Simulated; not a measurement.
## Cost against accuracy in the optics of BaTiO3

How far do the settings move the optical read-outs of BaTiO3? The cell comes from an older database entry, whose edges can differ from later determinations, mostly by under a per cent.

Program: an electronic-structure code. Level of theory: DFT, PBE, plane-wave PAW, default files, scalar-relativistic, independent-particle optical response without local fields. Results are calculated unless marked as measured.

The database entry behind the starting cell differs from later determinations by our own check (c/a about 0.6 % short), so it need not match the best structure at ambient conditions.

**1. Set-up**

It takes space group P4mm (No. 99, tetragonal). Conventional cell: a = 4.000 Å, b = 4.000 Å, c = 4.018 Å, α = 90.00°, β = 90.00°, γ = 90.00°. Ba has 12 O at 2.79 to 2.88 Å nearest. Nearest to Ti lie 6 O at 1.89 to 2.13 Å. O has 2 Ti at 2.00 Å and 4 Ba at 2.79 to 2.88 Å nearest. Nearest to O lie 2 Ti at 1.89 to 2.13 Å and 4 Ba at 2.83 Å. Farther neighbours and most contacts between anions are not listed.

**2. Spectrum**

With the density converged, the vertical transitions are summed over the zone.

File input.yaml:

```yaml
crystal:
  lattice:
    - [3.9998, 0.0, 0.0]
    - [0.0, 3.9998, 0.0]
    - [0.0, 0.0, 4.018]
  atoms:
    - { symbol: Ba, position: [0.0, 0.0, 0.0] }
    - { symbol: Ti, position: [0.5, 0.5, 0.49] }
    - { symbol: O, position: [0.0, 0.5, 0.517] }
    - { symbol: O, position: [0.5, 0.0, 0.517] }
    - { symbol: O, position: [0.5, 0.5, 0.019] }
kpoints:
  mp_grid: { grid: [6, 6, 6] }
scf:
  occupations: { method: fixed }
hamiltonian:
  xc: pbe
  pseudopotentials: { kind: paw }
output:
  optics:
    e_range: [0, 14]
    de: 0.05
    sigma: 0.1
    nscf_kmesh: { grid: [6, 6, 6] }
    bands: { spectra_wanted_up_to: 14 }
```

Launch:

```sh
$ dft run input.yaml --threads 4 --pin off --max-ram 8192MiB --backend cpu --events-out ev --progress --plain --runs-dir out
```

Numbers of over 12 decimals in the logs are rounded to 6 here.

The program printed:

```text
[...]
Crystal: 5 atoms, lattice volume = 64.282 Å³
Basis set: ecut = 420 eV, 1237 PW (Γ)
Bands: 25, of which v1, the nominal top of the filled ones, is band 20 counted from 1 (19 counted from 0)
[...]
Space group: P4mm (ITA 99), of the structure as read, at distance tolerance 4.0e-5 Å
k-points: 40 of 216 (time reversal used)
[...]
preconditioner: auto → Resta (q_TF=auto, 2.521 Å⁻¹)  ε∞=5.9  [insulator: Δε(μ)=1.818 eV  Ē_g=11.893 eV  n_scr=18 (ndim 8)  ℏωp=26.2 eV  f_vac=0.000  ε∞_Penn≈5.9]
[...]
SCF 1 converged in 10 iterations: F = -10159.578205 eV  dr2 = 1.72e-12
[...]
SCF converged after 10 iterations
Free energy (F): -10159.578205 eV
[...]
Fermi energy:    10.302115 eV
[...]
(head of the table of spectra)
# eps_inf(xx yy zz) = 6.683399 6.683399 6.463656
# eps_inf_bands = all
# eps_inf_summed_bands(xx yy zz) = 6.449855 6.449855 6.231959
# eps_inf_completed(xx yy zz) = 6.683399 6.683399 6.463656
# k_sum = mesh_cells
# eps2_relative_error = 0.0020
# eps_inf_relative_error = 0.0042
# f_sum_n_eff(xx yy zz) = 22.088407 22.088407 22.124338 of n_electrons = 40.000000
# f_sum_n_eff_momentum_only(xx yy zz) = 19.538460 19.538460 19.541539
# n_bands = 44
# n_bands_set_by = photon_energy
# valid_up_to_ev = 17.048839
# evaluated_top_ev = 77.850000
# all_electron_strengths = true
# band_completion = completed
# lanczos_steps = 22
# wanted_up_to_ev = 14.000000
# change_inside_cells = 0.0049 (estimated)
```

Wall time 26 s (4 threads of Intel Xeon 6975P-C (Granite Rapids), shared host); peak memory 1.1 GiB; 96 s of CPU time.

This step gave:

```
electronic dielectric constant ε∞, mean over x, y and z (by symmetry where fewer were run)                                                          : 6.610
absorption onset, first axis (α over 10⁴ cm⁻¹, or the direct gap if that lies higher)                                                               : 2.107 eV
main peak of Im epsilon, first axis                                                                                                                 : 4.114 eV
photocurrent from vertical transitions in a film 500 nm thick on a perfect mirror (two passes), AM1.5G, no front reflection, all carriers collected : 12.09 mA/cm²
least direct gap on the mesh                                                                                                                        : 2.088 eV
bands summed                                                                                                                                        : 44
spectra valid up to                                                                                                                                 : 17.05 eV
program's estimate of the k-sum error in Im epsilon                                                                                                 : 0.2 %
electrons in the f-sum                                                                                                                              : 22.09
```

Table of Im ε by photon energy; read off at these points:

| photon energy (eV) | E ∥ x or y | E ∥ z |
| --- | --- | --- |
| 1.50 | 0 | 0 |
| 2.00 | 0.0383 | 1.1e-5 |
| 2.50 | 2.16 | 0.748 |
| 3.00 | 4.09 | 2.80 |
| 3.50 | 6.15 | 5.73 |
| 4.00 | 9.13 | 9.01 |
| 4.10 | 9.79 | 10.2 |
| 4.15 | 9.73 | 10.4 |
| 4.50 | 6.35 | 7.80 |
| 5.00 | 3.88 | 4.59 |
| 5.50 | 2.83 | 3.28 |
| 6.00 | 2.77 | 3.01 |
| 6.50 | 3.87 | 4.23 |
| 6.90 | 4.83 | 4.71 |
| 7.00 | 4.68 | 4.94 |
| 7.50 | 4.01 | 4.06 |
| 8.00 | 3.74 | 4.00 |
| 8.50 | 5.00 | 5.32 |
| 8.75 | 5.29 | 5.36 |
| 8.85 | 5.41 | 5.27 |
| 9.00 | 5.02 | 5.12 |
| 9.50 | 3.98 | 4.36 |
| 10.00 | 4.70 | 4.48 |
| 10.50 | 4.62 | 4.42 |
| 11.00 | 3.69 | 3.70 |
| 11.50 | 2.79 | 2.80 |
| 12.00 | 2.67 | 2.79 |
| 12.50 | 1.38 | 1.39 |
| 13.00 | 1.17 | 1.17 |

The most distinct maxima of the Im ε (E ∥ x or y) lie at 4.10, 6.90 and 8.85 eV, the highest at 4.1 eV. 

**3. Scissors of 0.4 eV**

A scissors shift moves all empty bands up rigidly, as a cheap stand-in for the quasiparticle correction.

Changes to input.yaml since step 2:

```diff
@@ -23,2 +23,3 @@
     sigma: 0.1
+    scissors: 0.4
     nscf_kmesh: { grid: [6, 6, 6] }
```

The program printed:

```text
[...]
Crystal: 5 atoms, lattice volume = 64.282 Å³
Basis set: ecut = 420 eV, 1237 PW (Γ)
Bands: 25, of which v1, the nominal top of the filled ones, is band 20 counted from 1 (19 counted from 0)
[...]
k-points: 40 of 216 (time reversal used)
[...]
SCF 1 converged in 10 iterations: F = -10159.578205 eV  dr2 = 1.72e-12
[...]
SCF converged after 10 iterations
Free energy (F): -10159.578205 eV
[...]
Fermi energy:    10.302115 eV
[...]
(head of the table of spectra)
# eps_inf(xx yy zz) = 6.299524 6.299524 6.119031
# eps_inf_bands = all
# eps_inf_summed_bands(xx yy zz) = 6.036581 6.036581 5.858099
# eps_inf_completed(xx yy zz) = 6.299524 6.299524 6.119031
# k_sum = mesh_cells
# eps2_relative_error = 0.0023
# eps_inf_relative_error = 0.0043
# f_sum_n_eff(xx yy zz) = 21.415790 21.415790 21.461350 of n_electrons = 40.000000
# f_sum_n_eff_momentum_only(xx yy zz) = 18.971207 18.971207 18.986402
# n_bands = 43
# n_bands_set_by = photon_energy
# valid_up_to_ev = 17.021113
# evaluated_top_ev = 78.200000
# all_electron_strengths = true
# band_completion = completed
# lanczos_steps = 22
# wanted_up_to_ev = 14.000000
# change_inside_cells = 0.0050 (estimated)
```

Wall time 29 s (4 threads); peak memory 1.1 GiB; 1.8 min of CPU time.

This step gave:

```
electronic dielectric constant ε∞, mean over x, y and z (by symmetry where fewer were run)                                                          : 6.239
absorption onset, first axis (α over 10⁴ cm⁻¹, or the direct gap if that lies higher)                                                               : 2.493 eV
main peak of Im epsilon, first axis                                                                                                                 : 4.514 eV
photocurrent from vertical transitions in a film 500 nm thick on a perfect mirror (two passes), AM1.5G, no front reflection, all carriers collected : 6.061 mA/cm²
least direct gap on the mesh                                                                                                                        : 2.488 eV
bands summed                                                                                                                                        : 43
spectra valid up to                                                                                                                                 : 17.02 eV
program's estimate of the k-sum error in Im epsilon                                                                                                 : 0.23 %
electrons in the f-sum                                                                                                                              : 21.42
```

The runs together, line E ∥ x or y. Im ε, E ∥ x or y against photon energy; read off at these points:

| photon energy (eV) | base run | scissors of 0.4 eV |
| --- | --- | --- |
| 1.750 | 0 | 0 |
| 2.000 | 0.0383 | 0 |
| 2.250 | 0.831 | 1.2e-4 |
| 2.500 | 2.16 | 0.255 |
| 2.750 | 3.39 | 1.34 |
| 3.000 | 4.09 | 2.78 |
| 3.250 | 4.77 | 3.68 |
| 3.500 | 6.15 | 4.17 |
| 3.750 | 7.25 | 5.34 |
| 4.000 | 9.13 | 6.67 |
| 4.100 | 9.79 | 7.06 |
| 4.250 | 9.39 | 7.76 |
| 4.500 | 6.35 | 9.79 |
| 4.750 | 4.26 | 9.21 |
| 5.000 | 3.88 | 4.77 |
| 5.250 | 3.12 | 4.09 |
| 5.500 | 2.83 | 3.55 |
| 5.750 | 2.80 | 2.94 |
| 6.000 | 2.77 | 2.84 |
| 6.250 | 2.68 | 2.77 |
| 6.500 | 3.87 | 2.67 |
| 6.750 | 4.26 | 3.07 |
| 6.900 | 4.83 | 3.87 |
| 7.000 | 4.68 | 3.97 |
| 7.250 | 4.21 | 4.72 |
| 7.500 | 4.01 | 4.39 |
| 7.750 | 3.41 | 4.20 |
| 8.000 | 3.74 | 3.67 |
| 8.250 | 4.38 | 3.41 |
| 8.500 | 5.00 | 4.02 |
| 8.750 | 5.29 | 4.65 |
| 8.850 | 5.41 | 4.95 |
| 9.000 | 5.02 | 4.99 |
| 9.250 | 4.30 | 5.41 |
| 9.500 | 3.98 | 4.81 |
| 9.750 | 4.19 | 4.01 |
| 10.000 | 4.70 | 4.02 |
| 10.250 | 4.49 | 4.50 |
| 10.500 | 4.62 | 4.64 |
| 10.750 | 3.17 | 4.49 |
| 11.000 | 3.69 | 4.05 |
| 11.250 | 3.06 | 3.20 |
| 11.500 | 2.79 | 3.49 |
| 11.750 | 3.09 | 2.93 |
| 12.000 | 2.67 | 2.88 |
| 12.250 | 1.87 | 3.06 |
| 12.500 | 1.38 | 2.27 |
| 12.750 | 1.23 | 1.65 |
| 13.000 | 1.17 | 1.27 |

ε∞ goes from 6.61 to 6.24, the least direct gap goes from 2.09 to 2.49 eV, the onset goes from 2.11 to 2.49 eV and the main peak goes from 4.11 to 4.51 eV, at about the same cost.

**4. Scissors of 0.8 eV**

Changes to input.yaml since step 3:

```diff
@@ -23,3 +23,3 @@
     sigma: 0.1
-    scissors: 0.4
+    scissors: 0.8
     nscf_kmesh: { grid: [6, 6, 6] }
```

The program printed:

```text
[...]
Crystal: 5 atoms, lattice volume = 64.282 Å³
Basis set: ecut = 420 eV, 1237 PW (Γ)
Bands: 25, of which v1, the nominal top of the filled ones, is band 20 counted from 1 (19 counted from 0)
[...]
k-points: 40 of 216 (time reversal used)
[...]
SCF 1 converged in 10 iterations: F = -10159.578205 eV  dr2 = 1.72e-12
[...]
SCF converged after 10 iterations
Free energy (F): -10159.578205 eV
[...]
Fermi energy:    10.302115 eV
[...]
(head of the table of spectra)
# eps_inf(xx yy zz) = 5.974394 5.974394 5.822499
# eps_inf_bands = all
# eps_inf_summed_bands(xx yy zz) = 5.715226 5.715226 5.565303
# eps_inf_completed(xx yy zz) = 5.974394 5.974394 5.822499
# k_sum = mesh_cells
# eps2_relative_error = 0.0023
# eps_inf_relative_error = 0.0043
# f_sum_n_eff(xx yy zz) = 21.415790 21.415790 21.461350 of n_electrons = 40.000000
# f_sum_n_eff_momentum_only(xx yy zz) = 18.971207 18.971207 18.986402
# n_bands = 43
# n_bands_set_by = photon_energy
# valid_up_to_ev = 17.421113
# evaluated_top_ev = 78.600000
# all_electron_strengths = true
# band_completion = completed
# lanczos_steps = 20
# wanted_up_to_ev = 14.000000
# change_inside_cells = 0.0049 (estimated)
```

Wall time 29 s (4 threads); peak memory 1 GiB.

Read-outs, printed or worked out from the files:

```
electronic dielectric constant ε∞, mean over x, y and z (by symmetry where fewer were run)                                                          : 5.924
absorption onset, first axis (α over 10⁴ cm⁻¹, or the direct gap if that lies higher)                                                               : 2.888 eV
main peak of Im epsilon, first axis                                                                                                                 : 4.914 eV
photocurrent from vertical transitions in a film 500 nm thick on a perfect mirror (two passes), AM1.5G, no front reflection, all carriers collected : 2.398 mA/cm²
least direct gap on the mesh                                                                                                                        : 2.888 eV
spectra valid up to                                                                                                                                 : 17.42 eV
```

The runs together, line E ∥ x or y. Im ε, E ∥ x or y against photon energy; read off at these points:

| photon energy (eV) | base run | scissors of 0.8 eV |
| --- | --- | --- |
| 1.50 | 0 | 0 |
| 2.00 | 0.0383 | 0 |
| 2.50 | 2.16 | 0 |
| 3.00 | 4.09 | 0.621 |
| 3.50 | 6.15 | 3.25 |
| 4.00 | 9.13 | 4.50 |
| 4.10 | 9.79 | 5.06 |
| 4.50 | 6.35 | 7.06 |
| 4.90 | 4.04 | 9.79 |
| 5.00 | 3.88 | 9.53 |
| 5.50 | 2.83 | 4.35 |
| 6.00 | 2.77 | 3.25 |
| 6.50 | 3.87 | 2.82 |
| 6.90 | 4.83 | 2.67 |
| 7.00 | 4.68 | 2.59 |
| 7.50 | 4.01 | 4.07 |
| 8.00 | 3.74 | 4.24 |
| 8.50 | 5.00 | 3.46 |
| 8.85 | 5.41 | 3.88 |
| 9.00 | 5.02 | 4.27 |
| 9.50 | 3.98 | 5.15 |
| 9.65 | 4.02 | 5.41 |
| 10.00 | 4.70 | 4.50 |
| 10.50 | 4.62 | 4.06 |
| 11.00 | 3.69 | 4.53 |
| 11.50 | 2.79 | 3.35 |
| 12.00 | 2.67 | 3.17 |
| 12.50 | 1.38 | 3.03 |
| 13.00 | 1.17 | 1.97 |

ε∞ goes from 6.61 to 5.92, the least direct gap goes from 2.09 to 2.89 eV, the onset goes from 2.11 to 2.89 eV and the main peak goes from 4.11 to 4.91 eV, at about the same cost.

**5. Scissors of 1.2 eV**

The gap is opened by hand; the transitions move up and the static response falls.

Changes to input.yaml since step 4:

```diff
@@ -23,3 +23,3 @@
     sigma: 0.1
-    scissors: 0.8
+    scissors: 1.2
     nscf_kmesh: { grid: [6, 6, 6] }
```

The program printed:

```text
[...]
Crystal: 5 atoms, lattice volume = 64.282 Å³
Basis set: ecut = 420 eV, 1237 PW (Γ)
Bands: 25, of which v1, the nominal top of the filled ones, is band 20 counted from 1 (19 counted from 0)
[...]
k-points: 40 of 216 (time reversal used)
[...]
SCF 1 converged in 10 iterations: F = -10159.578205 eV  dr2 = 1.72e-12
[...]
SCF converged after 10 iterations
Free energy (F): -10159.578205 eV
[...]
Fermi energy:    10.302115 eV
[...]
(head of the table of spectra)
# eps_inf(xx yy zz) = 5.694908 5.694908 5.566063
# eps_inf_bands = all
# eps_inf_summed_bands(xx yy zz) = 5.410357 5.410357 5.281957
# eps_inf_completed(xx yy zz) = 5.694908 5.694908 5.566063
# k_sum = mesh_cells
# eps2_relative_error = 0.0024
# eps_inf_relative_error = 0.0043
# f_sum_n_eff(xx yy zz) = 20.789541 20.789541 20.829115 of n_electrons = 40.000000
# f_sum_n_eff_momentum_only(xx yy zz) = 18.441336 18.441336 18.448832
# n_bands = 42
# n_bands_set_by = photon_energy
# valid_up_to_ev = 17.585397
# evaluated_top_ev = 76.900000
# all_electron_strengths = true
# band_completion = completed
# lanczos_steps = 17
# wanted_up_to_ev = 14.000000
# change_inside_cells = 0.0045 (estimated)
```

Wall time 28 s (4 threads); peak memory 1 GiB.

This step gave:

| Item | Value |
| --- | --- |
| electronic dielectric constant ε∞, mean over x, y and z (by symmetry where fewer were run) | 5.652 |
| absorption onset, first axis (α over 10⁴ cm⁻¹, or the direct gap if that lies higher) | 3.288 eV |
| main peak of Im epsilon, first axis | 5.314 eV |
| photocurrent from vertical transitions in a film 500 nm thick on a perfect mirror (two passes), AM1.5G, no front reflection, all carriers collected | 0.8190 mA/cm² |
| least direct gap on the mesh | 3.288 eV |
| bands summed | 42 |
| spectra valid up to | 17.59 eV |
| program's estimate of the k-sum error in Im epsilon | 0.24 % |
| electrons in the f-sum | 20.79 |

The runs together, line E ∥ x or y. Im ε, E ∥ x or y against photon energy; read off at these points:

| photon energy (eV) | base run | scissors of 1.2 eV |
| --- | --- | --- |
| 1.750 | 0 | 0 |
| 2.000 | 0.0383 | 0 |
| 2.250 | 0.831 | 0 |
| 2.500 | 2.16 | 0 |
| 2.750 | 3.39 | 0 |
| 3.000 | 4.09 | 0 |
| 3.250 | 4.77 | 0.116 |
| 3.500 | 6.15 | 1.07 |
| 3.750 | 7.25 | 2.46 |
| 4.000 | 9.13 | 3.51 |
| 4.100 | 9.79 | 3.87 |
| 4.250 | 9.39 | 4.11 |
| 4.500 | 6.35 | 5.06 |
| 4.750 | 4.26 | 6.42 |
| 5.000 | 3.88 | 7.48 |
| 5.250 | 3.12 | 9.58 |
| 5.300 | 3.02 | 9.79 |
| 5.500 | 2.83 | 9.38 |
| 5.750 | 2.80 | 5.37 |
| 6.000 | 2.77 | 4.16 |
| 6.250 | 2.68 | 3.73 |
| 6.500 | 3.87 | 3.02 |
| 6.750 | 4.26 | 2.84 |
| 6.900 | 4.83 | 2.82 |
| 7.000 | 4.68 | 2.79 |
| 7.250 | 4.21 | 2.74 |
| 7.500 | 4.01 | 2.83 |
| 7.750 | 3.41 | 3.97 |
| 8.000 | 3.74 | 4.50 |
| 8.250 | 4.38 | 4.53 |
| 8.500 | 5.00 | 4.20 |
| 8.750 | 5.29 | 3.84 |
| 8.850 | 5.41 | 3.54 |
| 9.000 | 5.02 | 3.39 |
| 9.250 | 4.30 | 3.88 |
| 9.500 | 3.98 | 4.50 |
| 9.750 | 4.19 | 5.00 |
| 10.000 | 4.70 | 5.40 |
| 10.050 | 4.70 | 5.41 |
| 10.250 | 4.49 | 4.91 |
| 10.500 | 4.62 | 4.13 |
| 10.750 | 3.17 | 4.01 |
| 11.000 | 3.69 | 4.37 |
| 11.250 | 3.06 | 4.70 |
| 11.500 | 2.79 | 4.47 |
| 11.750 | 3.09 | 4.42 |
| 12.000 | 2.67 | 3.12 |
| 12.250 | 1.87 | 3.64 |
| 12.500 | 1.38 | 2.99 |
| 12.750 | 1.23 | 2.82 |
| 13.000 | 1.17 | 3.11 |

ε∞ goes from 6.61 to 5.65, the least direct gap goes from 2.09 to 3.29 eV, the onset goes from 2.11 to 3.29 eV and the main peak goes from 4.11 to 5.31 eV, at about the same cost.

**6. Scissors of 1.6 eV**

Changes to input.yaml since step 5:

```diff
@@ -23,3 +23,3 @@
     sigma: 0.1
-    scissors: 1.2
+    scissors: 1.6
     nscf_kmesh: { grid: [6, 6, 6] }
```

The program printed:

```text
[...]
Crystal: 5 atoms, lattice volume = 64.282 Å³
Basis set: ecut = 420 eV, 1237 PW (Γ)
Bands: 25, of which v1, the nominal top of the filled ones, is band 20 counted from 1 (19 counted from 0)
[...]
k-points: 40 of 216 (time reversal used)
[...]
SCF 1 converged in 10 iterations: F = -10159.578205 eV  dr2 = 1.72e-12
[...]
SCF converged after 10 iterations
Free energy (F): -10159.578205 eV
[...]
Fermi energy:    10.302115 eV
[...]
(head of the table of spectra)
# eps_inf(xx yy zz) = 5.451471 5.451471 5.338417
# eps_inf_bands = all
# eps_inf_summed_bands(xx yy zz) = 5.144221 5.144221 5.032763
# eps_inf_completed(xx yy zz) = 5.451471 5.451471 5.338417
# k_sum = mesh_cells
# eps2_relative_error = 0.0026
# eps_inf_relative_error = 0.0043
# f_sum_n_eff(xx yy zz) = 20.230217 20.230217 20.264593 of n_electrons = 40.000000
# f_sum_n_eff_momentum_only(xx yy zz) = 17.970492 17.970492 17.975867
# n_bands = 41
# n_bands_set_by = photon_energy
# valid_up_to_ev = 17.507079
# evaluated_top_ev = 77.200000
# all_electron_strengths = true
# band_completion = completed
# lanczos_steps = 14
# wanted_up_to_ev = 14.000000
# change_inside_cells = 0.0029 (estimated)
```

Run time: 26 s. Hardware: 4 threads; peak memory 1 GiB.

This step gave:

```
electronic dielectric constant ε∞, mean over x, y and z (by symmetry where fewer were run)                                                          : 5.414
absorption onset, first axis (α over 10⁴ cm⁻¹, or the direct gap if that lies higher)                                                               : 3.688 eV
main peak of Im epsilon, first axis                                                                                                                 : 5.714 eV
photocurrent from vertical transitions in a film 500 nm thick on a perfect mirror (two passes), AM1.5G, no front reflection, all carriers collected : 0.1847 mA/cm²
least direct gap on the mesh                                                                                                                        : 3.688 eV
bands summed                                                                                                                                        : 41
spectra valid up to                                                                                                                                 : 17.51 eV
program's estimate of the k-sum error in Im epsilon                                                                                                 : 0.26 %
electrons in the f-sum                                                                                                                              : 20.23
```

[end of part 1 of 2]

[Logs are printed without paths, hosts, clocks, repeated set-up lines and the standing remarks that a program may print on its own settings, such as how far it seeks lower states.]

[Hosts, paths, dates, database ids (printed as entryN), source tags and the programs' standing remarks are cut or masked in the printed files.]
